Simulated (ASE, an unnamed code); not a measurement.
# How settings change the result for ThI4 (P2_1/c) (80 atoms)

One fixed geometry of ThI4 (P2_1/c) (80 atoms) is solved on a ladder of settings. A setting counts as converged where the r.m.s. difference of forces stays under 1 % of the r.m.s. force.

Main program and level: unnamed code; Kohn-Sham DFT, PBE, norm-conserving pseudopotentials, plane waves.

This is a report of a sequence of runs, with most program output left out.

### Step 1. The structure

The cell holds 80 atoms: 16 Th and 64 I. Cell: a = 15.532 Å, b = 16.136 Å, c = 14.283 Å, α = 90.0°, β = 113.8°, γ = 90.0°. It derives from ThI4 (P2_1/c), repeated 2×2×1. ThI4, space group P2_1/c, structure from the Crystallography Open Database, 2 x 2 x 1 conventional cells; every coordinate displaced by a Gaussian of 0.01 Å.

Limits known from the start: Only the Γ point is sampled, in a cell whose shortest periodic width is 13 Å. Spin–orbit coupling is left out, which matters for the levels of the heavy elements.

### Step 2. Plane-wave single point

The first run fixes the reference, at a cutoff of 952.399 eV.

File input.yaml:

```yaml
crystal:
  lattice:
    - [15.532, 0.0, 0.0]
    - [0.0, 16.136, 0.0]
    - [-5.77152, 0.0, 13.06465]
  atoms:
    - { symbol: Th, position: [0.00202, 0.00669, 0.18257] }
    - { symbol: Th, position: [0.49616, 0.25733, 0.31666] }
    - { symbol: Th, position: [0.49753, 0.49234, 0.81715] }
    - { symbol: Th, position: [0.00203, 0.24212, 0.68277] }
    - { symbol: I, position: [0.12602, 0.45508, 0.06045] }
    - { symbol: I, position: [0.37551, 0.20538, 0.44085] }
    - { symbol: I, position: [0.37443, 0.04506, 0.94183] }
    - { symbol: I, position: [0.12426, 0.29406, 0.5588] }
[... 68 atom lines left out ...]
    - { symbol: I, position: [0.57457, 0.68198, 0.15205] }
    - { symbol: I, position: [0.92361, 0.93127, 0.34886] }
    - { symbol: I, position: [0.9256, 0.81888, 0.84913] }
    - { symbol: I, position: [0.57405, 0.56762, 0.6521] }
kpoints:
  mp_grid: { grid: [1, 1, 1] }
hamiltonian:
  xc: pbe
  pseudopotentials: { kind: nc, accuracy: standard }
scf:
  occupations: { method: gaussian, width: 0.025 }
output:
  forces: true
  stress: true
  populations: true
  dos:
    method: { smearing: { sigma: 0.15 } }
    de: 0.1
    projected: { site_lists: { I: [I], Th: [Th] } }
  eigenvalues: true
  write_density: true
  write_potential: true
  volumetric_format: npy
```

On the command line:

```console
$ dft run input.yaml --threads 4 --pin off --max-ram 15872MiB --backend cpu --events-out ev --progress --plain --runs-dir out
```

Elapsed: 6 min, on 4 threads of Arm Neoverse V1, shared host; peak memory 11 GiB.

Read from the output:

```yaml
free_energy: -98154.1276 eV
free_energy_per_atom: -1226.9266 eV/atom
scf_cycles: 15
pressure: 1.463 GPa
r_m_s_force_component: 0.07738 eV/Å
longest_force: 0.28 eV/Å
fermi_energy: 6.252 eV
spacing_of_highest_filled_and_lowest_empty_level: 1.822 eV
spilling_of_the_projection: 0.002946
```

The r.m.s. force component of 0.077 eV/Å and the pressure of 1.5 GPa set the scale for the differences below.

### Step 3. Cutoff 571 eV

A lower cutoff means fewer plane waves; the question is what that does to the forces. It goes from 952.399 to 571 eV.

input.yaml, the sections that differ from step 2:

```yaml
output:
  forces: true
  stress: true
  eigenvalues: true
basis:
  ecutwfc: "571 eV"
# crystal, kpoints, hamiltonian, scf: as in step 2
```

Wall time 2.3 min (4 threads); peak memory 5.8 GiB.

The program notes that the cutoff lies under the one recommended for these potentials.

Forces differ from the reference by 8.7 meV/Å r.m.s., 11 % of their size, far over a tolerance of 1 %; the energy by +223 meV/atom, the pressure by +0.027 GPa and the gap by +0.11 eV.

### Step 4. Cutoff 761 eV

The basis is cut, and this run measures the price in accuracy. It goes from 952.399 to 761 eV.

input.yaml, as its differences from that of step 3:

```diff
@@ -19,2 +19,2 @@
 basis:
-  ecutwfc: "571 eV"
+  ecutwfc: "761 eV"
```

It took 3.1 min on 4 threads; peak memory 8.4 GiB; 12 min of CPU time.

Forces differ from the reference by 1.2 meV/Å r.m.s., 1.6 % of their size, over a tolerance of 1 %; the energy by +11 meV/atom and the gap by +0.0087 eV.

### Step 5. Dispersion D3(BJ)

Semilocal functionals miss long-range dispersion, so a term for it is added. Such a term doesn't depend on the density, so the levels stay.

This step: Kohn-Sham DFT, PBE+D3(BJ), norm-conserving pseudopotentials, plane waves (unnamed code).

input.yaml, as its differences from that of step 4:

```diff
@@ -12,2 +12,3 @@
   pseudopotentials: { kind: nc, accuracy: standard }
+  dispersion: d3bj
 scf:
@@ -18,3 +19 @@
   eigenvalues: true
-basis:
-  ecutwfc: "761 eV"
```

It took 4.8 min on 4 threads; peak memory 12 GiB.

Forces differ from the reference by 8.7 meV/Å r.m.s., 11 % of their size; the pressure by -1.4 GPa.

### Step 6. Support functions medium

With localised support functions most steps grow linearly with size, though the diagonalisation grows faster unless the density matrix is cut; this run measures error and cost at this size.

This step: Kohn-Sham DFT, PBE, norm-conserving pseudopotentials, localised support functions (medium) (unnamed code).

input.yaml, the sections that differ from step 5:

```yaml
hamiltonian:
  xc: pbe
  pseudopotentials: { kind: nc, accuracy: standard }
scf:
  occupations: { method: gaussian, width: 0.025 }
  eigensolver: { kind: { support_functions: { accuracy: medium } } }
  max_iter: 150
# crystal, kpoints, output: as in step 5
```

Run time: 7.3 s. Hardware: 4 threads; peak memory 0.99 GiB.

The run ended with an error.

The program's message: “Error: memory limit exceeded: the `scf loop` phase needs 27.37 GiB against the 14.40 GiB that it is held to where no share of the host's memory is typed; largest carriers: support functions 22.08 GiB, …”

### Step 7. Support functions medium

After the refusal for memory the run is tried again with basis.xc_grid typed, in the hope of saving memory. Against the reference, the basis becomes support functions and the exchange-correlation grid changes.

input.yaml, as its differences from that of step 6:

```diff
@@ -20 +20,3 @@
   eigenvalues: true
+basis:
+  xc_grid: 1
```

Run time: 7.3 s. Hardware: 4 threads; peak memory 1 GiB.

The run ended with an error.

The program's message: “Error: memory limit exceeded: the `scf loop` phase needs 27.21 GiB against the 14.40 GiB that it is held to where no share of the host's memory is typed; largest carriers: support functions 22.08 GiB, …”

### Step 8. Cutoff 1190 eV

A higher cutoff tests whether the basis of the reference is converged. It goes from 952.399 to 1190 eV.

This step: Kohn-Sham DFT, PBE, norm-conserving pseudopotentials, plane waves (unnamed code).

input.yaml, the sections that differ from step 7:

```yaml
scf:
  occupations: { method: gaussian, width: 0.025 }
basis:
  ecutwfc: "1190 eV"
# crystal, kpoints, hamiltonian, output: as in step 7
```

Elapsed: 31 min, on 4 threads; peak memory 11 GiB; 2 h of CPU time.

The program notes that it cut back its work space to fit the memory limit.

Forces differ from the reference by 0.18 meV/Å r.m.s., 0.23 % of their size, well within a tolerance of 1 %; the energy by -0.46 meV/atom. It took 31 min and 17 cycles; the reference's time can't be set against it, since the two runs asked for unlike analyses.

Runs without a result: support functions medium (refused); support functions medium (refused).

### Step 9. All settings compared

Differences are against the plane-wave reference (Kohn-Sham DFT, PBE, norm-conserving pseudopotentials, plane waves), whose r.m.s. force component is 0.0774 eV/Å. Energies are set beside the reference only for runs with its functional, potentials and electron count. The program adds a Pulay correction for the finite basis to its stress, so pressure follows the cutoff otherwise than in a code without one. Times are for 4 threads of Arm Neoverse V1, shared host. The reference's time includes the DOS and grids, which some other runs skip.

| run | Δ force, r.m.s. (meV/Å) | share of r.m.s. force (%) | Δ energy (meV/atom) | Δ pressure (GPa) | Δ gap (eV) | cycles | time | host memory (GiB) |
| --- | --- | --- | --- | --- | --- | --- | --- | --- |
| reference | - | - | - | - | - | 15 | 6 min | 11 |
| cutoff 571 eV | 8.73 | 11.3 | 223 | 0.0268 | 0.111 | 15 | 2.3 min | 5.8 |
| cutoff 761 eV | 1.24 | 1.61 | 11.3 | -0.0065 | 0.0087 | 16 | 3.1 min | 8.4 |
| dispersion D3(BJ) | 8.73 | 11.3 | - | -1.38 | 0 | 16 | 4.8 min | 12 |
| cutoff 1190 eV | 0.18 | 0.232 | -0.463 | -0.0023 | -1.0e-4 | 17 | 31 min | 11 |

### Step 10. What the reference run shows

The comparisons rest on this run, so its electronic structure is set out here.

Length of the force by element:

| element | coordination | atoms | mean length of the force (eV/Å) | spread | least | most |
| --- | --- | --- | --- | --- | --- | --- |
| I | all | 64 | 0.104 | 0.0527 | 0.0153 | 0.266 |
| Th | all | 16 | 0.175 | 0.0704 | 0.0353 | 0.28 |

Löwdin charges by element (they lack the spilled electrons, 0.029 e an atom on average):

| element | coordination | atoms | mean charge (e) | spread | least | most |
| --- | --- | --- | --- | --- | --- | --- |
| I | all | 64 | -0.0423 | 0.026 | -0.0934 | 0.003 |
| Th | all | 16 | 0.317 | 0.0077 | 0.304 | 0.332 |

States in the cell by windows of 0.5 eV, zero at the Fermi level; the larger projections on atomic orbitals stand beside the total:

| from (eV) | to (eV) | total | I p | Th d |
| --- | --- | --- | --- | --- |
| -10 | -5.5 | 0.0 | 0.0 | 0.0 |
| -5.5 | -5 | 0.5 | 0.4 | 0.0 |
| -5 | -4.5 | 21.2 | 16.2 | 1.9 |
| -4.5 | -4 | 40.7 | 31.9 | 6.1 |
| -4 | -3.5 | 53.4 | 42.9 | 7.8 |
| -3.5 | -3 | 57.6 | 49.0 | 5.5 |
| -3 | -2.5 | 58.6 | 50.0 | 5.1 |
| -2.5 | -2 | 60.9 | 53.0 | 3.9 |
| -2 | -1.5 | 43.3 | 39.3 | 1.6 |
| -1.5 | -1 | 41.0 | 38.1 | 0.9 |
| -1 | -0.5 | 6.7 | 6.3 | 0.1 |
| -0.5 | 0.5 | 0.0 | 0.0 | 0.0 |
| 0.5 | 1 | 6.6 | 0.4 | 2.0 |

Between -26 and -10 eV lie 224 more states.

The stored curve holds about 608 of the 800 electrons; the rest, give or take the few that broadening carries across the Fermi level, lie in deeper levels below its range.

The levels nearest the highest filled one (over half full), pooled over k-points and spins:

| level less the highest filled one (eV) | occupation |
| --- | --- |
| -0.167 | 2 |
| -0.152 | 2 |
| -0.0967 | 2 |
| -0.045 | 2 |
| -0.0213 | 2 |
| 0 | 2 |
| 1.82 | 0 |
| 1.88 | 0 |
| 1.89 | 0 |
| 1.97 | 0 |
| 2.01 | 0 |
| 2.01 | 0 |

Electrostatic potential energy in the ab plane at fractional z = 0.179, with atoms of Th and I within 0.2 Å of it. With pseudopotentials it is smooth inside the atoms' cores, unlike the true potential.

Ten even steps from '0' (-71 eV) to '9' (11 eV), each cell a mean:
```
21579999999999999987411157999999999999998731
77899999999999999999877889999999999999999887
99999999999999999999999999999999999999999999
99999999999999999888999999999999999999988899
99999999999999999989999999999999999999998899
99999999999999999999999999999999999999999999
98755689999999999999999865568999999999999999
97300379999998667899999730037999999866789999
98755689999973001589999875578999997300158999
88999999999985213689988889999999998521368998
34689999999999888988633468999999999988898863
70378999999999999986137037899999999999998612
21479999999999999987312157999999999999998731
77899999999999999999877889999999999999999887
99999999999999999999999999999999999999999999
99999999999999999888999999999999999999988899
99999999999999999989999999999999999999998899
99999999999999999999999999999999999999999999
98755689999999999999999865578999999999999999
97300379999997667899999730037999999766789999
98755789999973001689999865578999997300158999
88899999999985213789988889999999998521368998
34689999999999888988532468999999999988898853
70378999999999999986137037899999999999998613
```
Columns run along a (15.5 Å; values clipped at the 3rd and 97th percentile), rows up along b (16.1 Å). Atoms in or near the plane, at fractional coordinates: Th at (0.00, 0.01), I at (0.34, 0.13), Th at (0.00, 0.51), I at (0.34, 0.63), Th at (0.50, 0.01), I at (0.84, 0.13), Th at (0.50, 0.51), I at (0.84, 0.63).

Valence density in the ab plane at fractional z = 0.179, with atoms of Th and I within 0.2 Å of it. It is the smooth field of the valence electrons, not physical close to the nuclei.

Ten steps, logarithmic in the rise over the least value, from '0' (0.0 e/Å³) to '9' (7.8 e/Å³), each cell a mean:
```
98632111110000000124799863211111000000012479
43211111110000001122344321111111000000112234
11111111000000012333321111111100000001233332
11000000000000123444321100000000000012344432
11000000000000012333321100000000000001234332
12222211000000011222211222221000000001122221
24444432100011222211113444443210000122221111
34433443100134444321123443344310013444432112
24444432101244323432113444443210124432344211
33333211001244434432223333321100124443444222
87531100000123344334578753110000012334333457
89742111100000111135898984211110000011113589
98632111110000000124799863211111000000012479
43221111110000001122344321111111000000112234
11111111000000012333321111111100000001233332
11000000000000123444321100100000000012344432
11000000000000012333321100000000000001233332
12222211000000011222111222221000000001122221
24444432100011222211113444443210001122221111
34433443100134444321123443344310013444442112
24444432101344323432112444443210124432343211
33333211001244434432223333321100124443443222
87531100000123343334578753110000012334333457
89742111100000111125898984211110000011113589
```
Columns run along a (15.5 Å), rows up along b (16.1 Å). Atoms in or near the plane, at fractional coordinates: Th at (0.00, 0.01), I at (0.34, 0.13), Th at (0.00, 0.51), I at (0.34, 0.63), Th at (0.50, 0.01), I at (0.84, 0.13), Th at (0.50, 0.51), I at (0.84, 0.63).

Mean Löwdin charges: I -0.04, Th +0.32 e. Charges this small depend on the projection, at times even in sign.

### Step 11. Structure statistics

These statistics describe the geometry on which the runs were made.

Density 6.00 g/cm³, 40.93 Å³ an atom.

g(r), total and by pair (bins of 0.1 Å):

| r (Å) | total | I-I | I-Th | Th-Th |
| --- | --- | --- | --- | --- |
| 3.05 | 0.00 | 0.00 | 0.00 | 0.00 |
| 3.15 | 5.34 | 0.00 | 16.70 | 0.00 |
| 3.25 | 4.70 | 0.00 | 14.70 | 0.00 |
| 3.35 | 0.15 | 0.00 | 0.46 | 0.00 |
| 3.45 | 0.00 | 0.00 | 0.00 | 0.00 |
| 3.55 | 0.00 | 0.00 | 0.00 | 0.00 |
| 3.65 | 0.97 | 1.52 | 0.00 | 0.00 |
| 3.75 | 1.43 | 2.23 | 0.00 | 0.00 |
| 3.85 | 4.86 | 7.59 | 0.00 | 0.00 |
| 3.95 | 1.73 | 2.70 | 0.00 | 0.00 |
| 4.05 | 1.68 | 2.62 | 0.00 | 0.00 |
| 4.15 | 2.32 | 3.62 | 0.00 | 0.00 |
| 4.25 | 0.81 | 1.27 | 0.00 | 0.00 |
| 4.35 | 0.69 | 1.08 | 0.00 | 0.00 |
| 4.45 | 0.61 | 0.00 | 0.00 | 15.20 |
| 4.55 | 0.35 | 0.49 | 0.00 | 0.99 |
| 4.65 | 0.00 | 0.00 | 0.00 | 0.00 |
| 4.75 | 0.72 | 1.12 | 0.00 | 0.00 |
| 4.85 | 0.97 | 1.52 | 0.00 | 0.00 |
| 4.95 | 0.00 | 0.00 | 0.00 | 0.00 |
| 5.05 | 0.51 | 0.80 | 0.00 | 0.00 |
| 5.15 | 0.03 | 0.00 | 0.00 | 0.76 |
| 5.25 | 0.30 | 0.14 | 0.00 | 5.22 |
| 5.35 | 0.80 | 0.80 | 0.88 | 0.00 |
| 5.45 | 1.86 | 1.07 | 3.68 | 0.00 |
| 5.55 | 0.50 | 0.08 | 1.41 | 0.00 |
| 5.65 | 0.69 | 0.68 | 0.80 | 0.00 |
| 5.75 | 1.11 | 0.66 | 2.16 | 0.00 |
| 5.85 | 1.00 | 1.42 | 0.30 | 0.00 |
| 5.95 | 0.90 | 0.87 | 1.07 | 0.00 |
| 6.05 | 1.64 | 2.49 | 0.14 | 0.00 |
| 6.15 | 1.84 | 1.75 | 2.23 | 0.00 |
| 6.25 | 1.09 | 1.21 | 0.98 | 0.00 |
| 6.35 | 0.79 | 0.35 | 1.77 | 0.00 |
| 6.45 | 0.77 | 0.61 | 1.17 | 0.00 |
| 6.55 | 0.21 | 0.29 | 0.06 | 0.00 |
| 6.65 | 1.10 | 0.63 | 2.18 | 0.00 |
| 6.75 | 1.60 | 1.34 | 2.30 | 0.00 |
| 6.85 | 1.11 | 0.76 | 1.94 | 0.00 |
| 6.95 | 0.42 | 0.34 | 0.64 | 0.00 |
| 7.05 | 1.23 | 0.69 | 2.46 | 0.00 |
| 7.15 | 1.05 | 1.24 | 0.80 | 0.00 |
| 7.25 | 0.92 | 1.02 | 0.82 | 0.00 |
| 7.35 | 0.84 | 0.96 | 0.71 | 0.00 |

Bonds by pair of elements; cutoffs follow the first minimum of g(r), held within bounds set by covalent radii, and pairs that aren't listed don't count as bonded:

| pair A-B | cutoff (Å) | bonds | mean length (Å) | spread (Å) | shortest (Å) | B about A | A about B |
| --- | --- | --- | --- | --- | --- | --- | --- |
| I-Th | 4.04 | 128 | 3.20 | 0.058 | 3.10 | 2 | 8 |

How many atoms have how many bonded neighbours:

| element | mean | 2 | 8 |
| --- | --- | --- | --- |
| I | 2 | 64 | 0 |
| Th | 8 | 0 | 16 |

First main peaks of g(r), for some of the pairs, lie near 3.87 Å (I-I), 3.20 Å (I-Th) and 4.48 Å (Th-Th). With the cutoffs above, all I atoms have 2 and all Th atoms have 8 bonded neighbours.

A closer look about I28, whose charge lies farthest from its element's mean: 12 atoms, nearest first, numbered in the order of the input, with positions taken from that point.

| atom | x | y | z | distance (Å) | bonds | Löwdin charge (e) | Fx | Fy | Fz (eV/Å) |
| --- | --- | --- | --- | --- | --- | --- | --- | --- | --- |
| I28 | 0.00 | 0.00 | 0.00 | 0.00 | 2 | -0.09 | -0.091 | -0.018 | 0.054 |
| Th24 | -2.64 | -0.84 | 1.65 | 3.22 | 8 | 0.33 | 0.187 | -0.012 | -0.110 |
| Th62 | -0.60 | -0.60 | -3.16 | 3.27 | 8 | 0.32 | 0.058 | -0.157 | 0.194 |
| I31 | -0.97 | 1.27 | 3.43 | 3.78 | 2 | -0.03 | -0.042 | -0.022 | -0.059 |
| I66 | -3.21 | -1.45 | -1.52 | 3.83 | 2 | -0.09 | -0.003 | -0.008 | 0.012 |
| I34 | 0.74 | -3.21 | -2.04 | 3.87 | 2 | -0.03 | -0.042 | -0.028 | 0.040 |
| I30 | 1.90 | 1.33 | -3.12 | 3.88 | 2 | -0.02 | 0.019 | 0.019 | -0.001 |
| I78 | -1.92 | 2.20 | -2.73 | 4.00 | 2 | -0.05 | 0.050 | 0.122 | -0.021 |
| I40 | -1.32 | -3.65 | 1.23 | 4.07 | 2 | -0.04 | 0.002 | -0.069 | -0.070 |
| I32 | 2.64 | -2.76 | 1.60 | 4.14 | 2 | -0.04 | 0.042 | -0.011 | 0.042 |
| I36 | 3.82 | 1.76 | 0.54 | 4.24 | 2 | 0.00 | -0.032 | 0.103 | -0.239 |
| I76 | -3.93 | 1.77 | 0.51 | 4.34 | 2 | -0.01 | -0.049 | 0.055 | -0.041 |

The column of bonds counts only the pairs I-Th within 4.04 Å; other neighbours, such as metal atoms beside each other in a compound, aren't counted, and periodic images can show an atom twice.

### Step 12. Results

| Property | Result |
| --- | --- |
| free energy per atom | -1226.9266 eV/atom |
| density | 6.002 g/cm³ |
| pressure | 1.463 GPa |
| r.m.s. force component | 0.07738 eV/Å |
| gap (highest filled to lowest empty level) | 1.822 eV |
| wall time of the 5 DFT runs | 47 min |

**Reading.** Tightening the reference moves its forces by 0.23 % with a cutoff of 1190 eV, within the tolerance. No finished run tests a denser k-mesh on its own, so convergence there is open. Of the other numerical variants, cutoff 761 eV (1.6 %) and cutoff 571 eV (11 %) lie over 1 %. The change to dispersion D3(BJ) moves the forces by 8.7 meV/Å r.m.s. (11 %).

Filled and empty levels are parted by 1.82 eV at Γ alone; the mesh holds the band edges only if they fold onto it, so the gap at this level can be narrower or closed. With the cutoffs above, all I atoms have 2 and all Th atoms have 8 bonded neighbours.

[Logs are printed without paths, hosts, clocks, repeated set-up lines and the standing remarks that a program may print on its own settings, such as how far it seeks lower states.]

[Hosts, paths, dates, database ids (printed as entryN), source tags and the programs' standing remarks are cut or masked in the printed files.]
